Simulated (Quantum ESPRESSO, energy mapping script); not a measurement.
**CrBr2: J from the energies of magnetic orders (strain in the xy plane +3 %)**

How strongly do the moments of CrBr2 couple under PBE+U (4.02 eV), QE, GBRV? The plan is to run several orders and fit a Heisenberg model.

Method: PBE with U = 4.02 eV on Cr d, ortho-atomic projectors; plane waves, U on orthogonalised atomic orbitals unless named otherwise, collinear spin, no spin–orbit coupling, in Quantum ESPRESSO 7.5.

## 1. The starting structure

Symmetry: C2/m, No. 12, monoclinic system. Conventional cell: a = 7.714 Å, b = 3.772 Å, c = 6.509 Å, α = 90.00°, β = 96.60°, γ = 90.00°. Nearest to Cr lie 6 Br at 2.59 to 3.27 Å. Nearest to Br lie 3 Cr at 2.59 to 3.27 Å. Farther neighbours and most contacts between anions are not listed.

As a file:

```cif
data_structure
_symmetry_space_group_name_H-M 'C2/m'
_symmetry_Int_Tables_number 12
_cell_length_a 7.7140
_cell_length_b 3.7720
_cell_length_c 6.5091
_cell_angle_alpha 90.000
_cell_angle_beta 96.605
_cell_angle_gamma 90.000
_cell_volume 188.14
loop_
_atom_site_label
_atom_site_type_symbol
_atom_site_symmetry_multiplicity
_atom_site_Wyckoff_symbol
_atom_site_fract_x
_atom_site_fract_y
_atom_site_fract_z
_atom_site_occupancy
Cr1 Cr 2 a 0.00000 0.00000 0.00000 1
Br1 Br 4 i 0.64577 0.00000 0.23323 1
```

The cell comes from a database of computed structures, and need not be the one that the compound takes in experiment.

This cell differs from the given one by: strain in the xy plane +3 %. Atoms follow the cell and are not relaxed.

A Hubbard U penalises fractional filling of the shell. It raises the cost of virtual hops to the neighbours, so couplings that rest on such hops usually weaken. These runs use Quantum ESPRESSO.

## 2. Order 1: parallel, cell A of 6 atoms

The parallel order is the zero of energy for this cell and mesh.

The potential files are GBRV's for PBE; pw.x takes the functional from them.

Input file pw.in:

```
&control
  calculation = 'scf'
  prefix = 'pw'
  outdir = './tmp/'
  pseudo_dir = './pseudo/'
  verbosity = 'low'
/
&system
  ibrav = 0
  nat = 6
  ntyp = 2
  ecutwfc = 45
  ecutrho = 360
  nbnd = 44
  occupations = 'smearing'
  smearing = 'fd'
  degauss = 0.00367493
  nspin = 2
  starting_magnetization(1) = 0.2143
/
&electrons
  conv_thr = 1.5e-08
  electron_maxstep = 120
  mixing_beta = 0.3
  mixing_mode = 'plain'
/
ATOMIC_SPECIES
  Cr 51.9961 Cr.upf
  Br 79.9040 Br.upf
CELL_PARAMETERS angstrom
  3.85700907 -1.88598665 0.00000000
  0.74865241 0.00000000 -6.46594600
  3.85700907 5.65795995 0.00000000
ATOMIC_POSITIONS crystal
  Cr 0.00000000 0.00000000 0.00000000
  Cr 0.50000000 0.00000000 0.50000000
  Br 0.96866100 0.76677200 0.32288700
  Br 0.46866100 0.76677200 0.82288700
  Br 0.53133900 0.23322800 0.17711300
  Br 0.03133900 0.23322800 0.67711300
K_POINTS automatic
  6 4 4 0 0 0
HUBBARD {ortho-atomic}
U Cr-3d 4.02
```

Launch:

```
OMP_NUM_THREADS=1 mpirun -n 8 pw.x -nk 8 -in pw.in > pw.out
```

Log:

```text
Program PWSCF v.7.5 starts
[...]
unit-cell volume          =    1269.6322 (a.u.)^3
     number of atoms/cell      =            6
[...]
number of electrons       =        56.00
     number of Kohn-Sham states=           44
     kinetic-energy cutoff     =      45.0000  Ry
     charge density cutoff     =     360.0000  Ry
     scf convergence threshold =      1.5E-08
[...]
Exchange-correlation=  SLA  PW   PBX  PBC
[...]
Hubbard projectors: ortho-atomic
     Hubbard parameters of DFT+U (Dudarev formulation) in eV:
[...]
atomic species   magnetization
[...]
2 Sym. Ops., with inversion, found
[...]
number of k points=    52  Fermi-Dirac smearing, width (Ry)=  0.0037
[...]
Number of occupied Hubbard levels =    6.8000
     Atomic wfc used for Hubbard projectors are orthogonalized
[...]
iteration #  1     ecut=    45.00 Ry     beta= 0.30
[...]
Number of occupied Hubbard levels =    8.8137
[...]
total energy              =    -538.42407172 Ry
     estimated scf accuracy    <       0.31511243 Ry
     total magnetization       =     8.00 Bohr mag/cell
     absolute magnetization    =     8.64 Bohr mag/cell
     iteration #  2     ecut=    45.00 Ry     beta= 0.30
[...]
total energy              =    -538.48539968 Ry
     estimated scf accuracy    <       0.07899426 Ry
     total magnetization       =     8.00 Bohr mag/cell
     absolute magnetization    =     8.47 Bohr mag/cell
     iteration #  3     ecut=    45.00 Ry     beta= 0.30
[...]
total energy              =    -538.50588742 Ry
     estimated scf accuracy    <       0.02272809 Ry
     total magnetization       =     8.00 Bohr mag/cell
     absolute magnetization    =     8.58 Bohr mag/cell
     iteration #  4     ecut=    45.00 Ry     beta= 0.30
[...]
total energy              =    -538.51362850 Ry
     estimated scf accuracy    <       0.00745643 Ry
     total magnetization       =     8.00 Bohr mag/cell
     absolute magnetization    =     8.56 Bohr mag/cell
     iteration #  5     ecut=    45.00 Ry     beta= 0.30
[...]
total energy              =    -538.51415613 Ry
     estimated scf accuracy    <       0.00110651 Ry
     total magnetization       =     8.00 Bohr mag/cell
     absolute magnetization    =     8.59 Bohr mag/cell
     iteration #  6     ecut=    45.00 Ry     beta= 0.30
[...]
total energy              =    -538.51436649 Ry
     estimated scf accuracy    <       0.00008062 Ry
     total magnetization       =     8.00 Bohr mag/cell
     absolute magnetization    =     8.61 Bohr mag/cell
     iteration #  7     ecut=    45.00 Ry     beta= 0.30
[...]
total energy              =    -538.51438699 Ry
     estimated scf accuracy    <       0.00002816 Ry
     total magnetization       =     8.00 Bohr mag/cell
     absolute magnetization    =     8.61 Bohr mag/cell
     iteration #  8     ecut=    45.00 Ry     beta= 0.30
[...]
total energy              =    -538.51439698 Ry
     estimated scf accuracy    <       0.00000442 Ry
     total magnetization       =     8.00 Bohr mag/cell
     absolute magnetization    =     8.61 Bohr mag/cell
     iteration #  9     ecut=    45.00 Ry     beta= 0.30
[...]
total energy              =    -538.51439975 Ry
     estimated scf accuracy    <       0.00000222 Ry
     total magnetization       =     8.00 Bohr mag/cell
     absolute magnetization    =     8.61 Bohr mag/cell
     iteration # 10     ecut=    45.00 Ry     beta= 0.30
[...]
total energy              =    -538.51440086 Ry
     estimated scf accuracy    <       0.00000032 Ry
     total magnetization       =     8.00 Bohr mag/cell
     absolute magnetization    =     8.60 Bohr mag/cell
     iteration # 11     ecut=    45.00 Ry     beta= 0.30
[...]
total energy              =    -538.51440133 Ry
     estimated scf accuracy    <       0.00000011 Ry
     total magnetization       =     8.00 Bohr mag/cell
     absolute magnetization    =     8.60 Bohr mag/cell
     iteration # 12     ecut=    45.00 Ry     beta= 0.30
[...]
total energy              =    -538.51440155 Ry
     estimated scf accuracy    <       0.00000006 Ry
     total magnetization       =     8.00 Bohr mag/cell
     absolute magnetization    =     8.60 Bohr mag/cell
     iteration # 13     ecut=    45.00 Ry     beta= 0.30
[...]
Magnetic moment per site  (integrated on atomic sphere of radius R)
     atom   1 (R=0.249)  charge= 12.1073  magn=  3.6580
     atom   2 (R=0.249)  charge= 12.1073  magn=  3.6580
     atom   3 (R=0.249)  charge=  4.9865  magn= -0.0486
     atom   4 (R=0.249)  charge=  4.9865  magn= -0.0486
     atom   5 (R=0.249)  charge=  4.9865  magn= -0.0486
     atom   6 (R=0.249)  charge=  4.9865  magn= -0.0486
     End of self-consistent calculation
     =================== HUBBARD OCCUPATIONS ===================
     ------------------------ ATOM    1 ------------------------
     Tr[ns(  1)] (up, down, total) =   4.21004  0.18967  4.39971
     Atomic magnetic moment for atom   1 =   4.02037
     SPIN  1
     eigenvalues:
       0.263  0.980  0.989  0.989  0.990
     eigenvectors (columns):
       0.000  0.025 -0.488 -0.000  0.872
      -0.000  0.723  0.611 -0.000  0.322
       0.845  0.000 -0.000  0.535  0.000
      -0.000  0.690 -0.623  0.000 -0.368
      -0.535  0.000 -0.000  0.845  0.000
     occupation matrix ns (before diag.):
       0.990  0.000 -0.000 -0.001  0.000
       0.000  0.984  0.000 -0.005 -0.000
      -0.000  0.000  0.471  0.000  0.328
      -0.001 -0.005  0.000  0.984 -0.000
[...]
SPIN  2
     eigenvalues:
[...]
eigenvectors (columns):
[...]
occupation matrix ns (before diag.):
[...]
------------------------ ATOM    2 ------------------------
     Tr[ns(  2)] (up, down, total) =   4.21005  0.18968  4.39972
     Atomic magnetic moment for atom   2 =   4.02037
     SPIN  1
     eigenvalues:
[...]
eigenvectors (columns):
[...]
occupation matrix ns (before diag.):
[...]
SPIN  2
     eigenvalues:
[...]
eigenvectors (columns):
[...]
occupation matrix ns (before diag.):
       0.015 -0.003 -0.000  0.002 -0.000
      -0.003  0.022 -0.000  0.007 -0.000
      -0.000 -0.000  0.086 -0.000 -0.046
       0.002  0.007 -0.000  0.024  0.000
      -0.000 -0.000 -0.046  0.000  0.043
     Number of occupied Hubbard levels =    8.7994
     Number of k-points >= 100: set verbosity='high' to print the bands.
     the Fermi energy is     3.8398 ev
!    total energy              =    -538.51440174 Ry
     estimated scf accuracy    <          7.8E-09 Ry
     smearing contrib. (-TS)   =      -0.00000000 Ry
     internal energy E=F+TS    =    -538.51440174 Ry
     The total energy is F=E-TS. E is the sum of the following terms:
     one-electron contribution =    -350.05268221 Ry
     hartree contribution      =     188.72446182 Ry
     xc contribution           =    -149.79607626 Ry
     ewald contribution        =    -227.51444899 Ry
     Hubbard energy            =       0.12434390 Ry
     total magnetization       =     8.00 Bohr mag/cell
     absolute magnetization    =     8.60 Bohr mag/cell
     convergence has been achieved in  13 iterations
=------------------------------------------------------------------------------=
   JOB DONE.
=------------------------------------------------------------------------------=
```

Wall time 62 s (8 MPI ranks of Intel Xeon 6975P-C (Granite Rapids), shared host); peak memory 2.1 GiB.

Spin moment in the sphere by atom:

```csv
atom,spin moment in the sphere (μB)
Cr1,3.66
Cr2,3.66
Br3,-0.05
Br4,-0.05
Br5,-0.05
Br6,-0.05
```

The run ends ferromagnetic.

## 3. Run 2 (compensated +−; cell A, 6 atoms)

This order reverses 2 of the 2 neighbours at 3.77 Å, 2 of the 4 neighbours at 4.29 Å and 0 of the 2 neighbours at 6.51 Å, counted for an average magnetic atom.

pw.in: that of step 2 with these lines changed.

```diff
@@ -10,6 +10,6 @@
   nat = 6
-  ntyp = 2
+  ntyp = 3
   ecutwfc = 45
   ecutrho = 360
-  nbnd = 44
+  nbnd = 40
   occupations = 'smearing'
@@ -19,2 +19,3 @@
   starting_magnetization(1) = 0.2143
+  starting_magnetization(2) = -0.2143
 /
@@ -27,3 +28,4 @@
 ATOMIC_SPECIES
-  Cr 51.9961 Cr.upf
+  Cr1 51.9961 Cr.upf
+  Cr2 51.9961 Cr.upf
   Br 79.9040 Br.upf
@@ -34,4 +36,4 @@
 ATOMIC_POSITIONS crystal
-  Cr 0.00000000 0.00000000 0.00000000
-  Cr 0.50000000 0.00000000 0.50000000
+  Cr1 0.00000000 0.00000000 0.00000000
+  Cr2 0.50000000 0.00000000 0.50000000
   Br 0.96866100 0.76677200 0.32288700
@@ -43,2 +45,3 @@
 HUBBARD {ortho-atomic}
-U Cr-3d 4.02
+U Cr1-3d 4.02
+U Cr2-3d 4.02
```

Log:

```text
[banner, memory and clock lines left out]
Program PWSCF v.7.5 starts
[...]
unit-cell volume          =    1269.6322 (a.u.)^3
     number of atoms/cell      =            6
[...]
number of electrons       =        56.00
     number of Kohn-Sham states=           40
     kinetic-energy cutoff     =      45.0000  Ry
     charge density cutoff     =     360.0000  Ry
     scf convergence threshold =      1.5E-08
[...]
Exchange-correlation=  SLA  PW   PBX  PBC
[...]
Hubbard projectors: ortho-atomic
     Hubbard parameters of DFT+U (Dudarev formulation) in eV:
[...]
atomic species   magnetization
[...]
2 Sym. Ops., with inversion, found
[...]
number of k points=    52  Fermi-Dirac smearing, width (Ry)=  0.0037
[...]
Number of occupied Hubbard levels =    6.8000
     Atomic wfc used for Hubbard projectors are orthogonalized
[...]
iteration #  1     ecut=    45.00 Ry     beta= 0.30
[...]
Number of occupied Hubbard levels =    8.8295
[...]
total energy              =    -538.42698156 Ry
     estimated scf accuracy    <       0.30950610 Ry
     total magnetization       =     0.00 Bohr mag/cell
     absolute magnetization    =     8.52 Bohr mag/cell
     iteration #  2     ecut=    45.00 Ry     beta= 0.30
[...]
total energy              =    -538.48383555 Ry
     estimated scf accuracy    <       0.08092406 Ry
     total magnetization       =     0.00 Bohr mag/cell
     absolute magnetization    =     8.39 Bohr mag/cell
     iteration #  3     ecut=    45.00 Ry     beta= 0.30
[...]
total energy              =    -538.50384905 Ry
     estimated scf accuracy    <       0.02282549 Ry
     total magnetization       =     0.00 Bohr mag/cell
     absolute magnetization    =     8.51 Bohr mag/cell
[...]
total energy              =    -538.51390383 Ry
[...]
iteration # 13     ecut=    45.00 Ry     beta= 0.30
[...]
total energy              =    -538.51390394 Ry
     estimated scf accuracy    <       0.00000006 Ry
     total magnetization       =    -0.00 Bohr mag/cell
     absolute magnetization    =     8.52 Bohr mag/cell
     iteration # 14     ecut=    45.00 Ry     beta= 0.30
[...]
Magnetic moment per site  (integrated on atomic sphere of radius R)
     atom   1 (R=0.249)  charge= 12.1066  magn=  3.6471
     atom   2 (R=0.249)  charge= 12.1066  magn= -3.6471
     atom   3 (R=0.249)  charge=  4.9867  magn= -0.0081
     atom   4 (R=0.249)  charge=  4.9867  magn=  0.0081
     atom   5 (R=0.249)  charge=  4.9867  magn=  0.0081
     atom   6 (R=0.249)  charge=  4.9867  magn= -0.0081
     End of self-consistent calculation
     =================== HUBBARD OCCUPATIONS ===================
     ------------------------ ATOM    1 ------------------------
     Tr[ns(  1)] (up, down, total) =   4.20861  0.19246  4.40107
     Atomic magnetic moment for atom   1 =   4.01615
     SPIN  1
     eigenvalues:
       0.262  0.979  0.988  0.989  0.990
     eigenvectors (columns):
      -0.000 -0.016 -0.468  0.028 -0.883
      -0.003 -0.746  0.594  0.021 -0.300
[...]
occupation matrix ns (before diag.):
[...]
SPIN  2
     eigenvalues:
[...]
eigenvectors (columns):
[...]
occupation matrix ns (before diag.):
[...]
------------------------ ATOM    2 ------------------------
     Tr[ns(  2)] (up, down, total) =   0.19246  4.20861  4.40107
     Atomic magnetic moment for atom   2 =  -4.01616
     SPIN  1
     eigenvalues:
[...]
eigenvectors (columns):
[...]
occupation matrix ns (before diag.):
[...]
SPIN  2
     eigenvalues:
[...]
eigenvectors (columns):
[...]
occupation matrix ns (before diag.):
[...]
-0.000 -0.005 -0.001  0.985  0.001
       0.000  0.001  0.329  0.001  0.780
     Number of occupied Hubbard levels =    8.8021
     Number of k-points >= 100: set verbosity='high' to print the bands.
     the Fermi energy is     3.6827 ev
!    total energy              =    -538.51390411 Ry
     estimated scf accuracy    <          6.6E-09 Ry
     smearing contrib. (-TS)   =      -0.00000000 Ry
     internal energy E=F+TS    =    -538.51390411 Ry
     The total energy is F=E-TS. E is the sum of the following terms:
     one-electron contribution =    -350.04450380 Ry
     hartree contribution      =     188.71338850 Ry
     xc contribution           =    -149.79342265 Ry
     ewald contribution        =    -227.51444899 Ry
     Hubbard energy            =       0.12508283 Ry
     total magnetization       =    -0.00 Bohr mag/cell
     absolute magnetization    =     8.52 Bohr mag/cell
     convergence has been achieved in  14 iterations
```

Wall time 60 s (8 MPI ranks); peak memory 2.2 GiB; 8 min of CPU time.

Spin moment in the sphere by atom:

```csv
atom,spin moment in the sphere (μB)
Cr1,3.65
Cr2,-3.65
Br3,-0.01
Br4,0.01
Br5,0.01
Br6,-0.01
```

The run ends antiferromagnetic, 3.39 meV a magnetic atom above the parallel order of its cell, a difference that unlike orbital or electronic states can set, not exchange alone.

## 4. Parallel start in cell B (6 atoms)

A new cell needs its own zero of energy.

This run holds the same structure in another cell (a 4.293 → 3.772 Å, b 6.509 → 7.418 Å, c 6.848 → 7.714 Å, α 86.3 → 114.8°, β 81.8 → 90.0°, γ 84.1 → 104.7°).

Input file pw.in:

```
&control
  calculation = 'scf'
  prefix = 'pw'
  outdir = './tmp/'
  pseudo_dir = './pseudo/'
  verbosity = 'low'
/
&system
  ibrav = 0
  nat = 6
  ntyp = 2
  ecutwfc = 45
  ecutrho = 360
  nbnd = 44
  occupations = 'smearing'
  smearing = 'fd'
  degauss = 0.00367493
  nspin = 2
  starting_magnetization(1) = 0.2143
/
&electrons
  conv_thr = 1.5e-08
  electron_maxstep = 120
  mixing_beta = 0.3
  mixing_mode = 'plain'
/
ATOMIC_SPECIES
  Cr 51.9961 Cr.upf
  Br 79.9040 Br.upf
CELL_PARAMETERS angstrom
  0.00000000 -3.77197330 0.00000000
  -3.10835666 1.88598665 -6.46594600
  7.71401814 0.00000000 0.00000000
ATOMIC_POSITIONS crystal
  Cr 0.00000000 0.00000000 0.00000000
  Cr 0.50000000 0.00000000 0.50000000
  Br 0.88338600 0.76677200 0.52916000
  Br 0.38338600 0.76677200 0.02916000
  Br 0.61661400 0.23322800 0.97084000
  Br 0.11661400 0.23322800 0.47084000
K_POINTS automatic
  7 7 4 0 0 0
HUBBARD {ortho-atomic}
U Cr-3d 4.02
```

Log:

```text
[banner, memory and clock lines left out]
Program PWSCF v.7.5 starts
[...]
unit-cell volume          =    1269.6322 (a.u.)^3
     number of atoms/cell      =            6
[...]
number of electrons       =        56.00
     number of Kohn-Sham states=           44
     kinetic-energy cutoff     =      45.0000  Ry
     charge density cutoff     =     360.0000  Ry
[...]
The total energy is F=E-TS. E is the sum of the following terms:
     one-electron contribution =    -350.05301090 Ry
     hartree contribution      =     188.72485020 Ry
     xc contribution           =    -149.79613170 Ry
     ewald contribution        =    -227.51444899 Ry
     Hubbard energy            =       0.12434395 Ry
     total magnetization       =     8.00 Bohr mag/cell
     absolute magnetization    =     8.60 Bohr mag/cell
     convergence has been achieved in  13 iterations
[key lines of the parts left out:]
!    total energy              =    -538.51439744 Ry
the Fermi energy is     3.8396 ev
```

The job ended after 77 s (8 MPI ranks; peak memory 2.4 GiB).

The run ends ferromagnetic. For each magnetic atom its energy differs from the parallel run of the first cell by 0.03 meV, an error that one common reference would have brought in.

(Continued in part 2 of 2.)

[Logs and program files are shortened in this print: banners, set-up blocks, solver, clock and traceback lines can be left out without a mark of their own.]

[Logs are printed without paths, hosts, clocks, repeated set-up lines and the standing remarks that a program may print on its own settings, such as how far it seeks lower states.]

[Hosts, paths, dates, database ids (printed as entryN), source tags and the programs' standing remarks are cut or masked in the printed files.]

[Where a cell is said to come from a database of computed structures, the database is the Materials Project.]
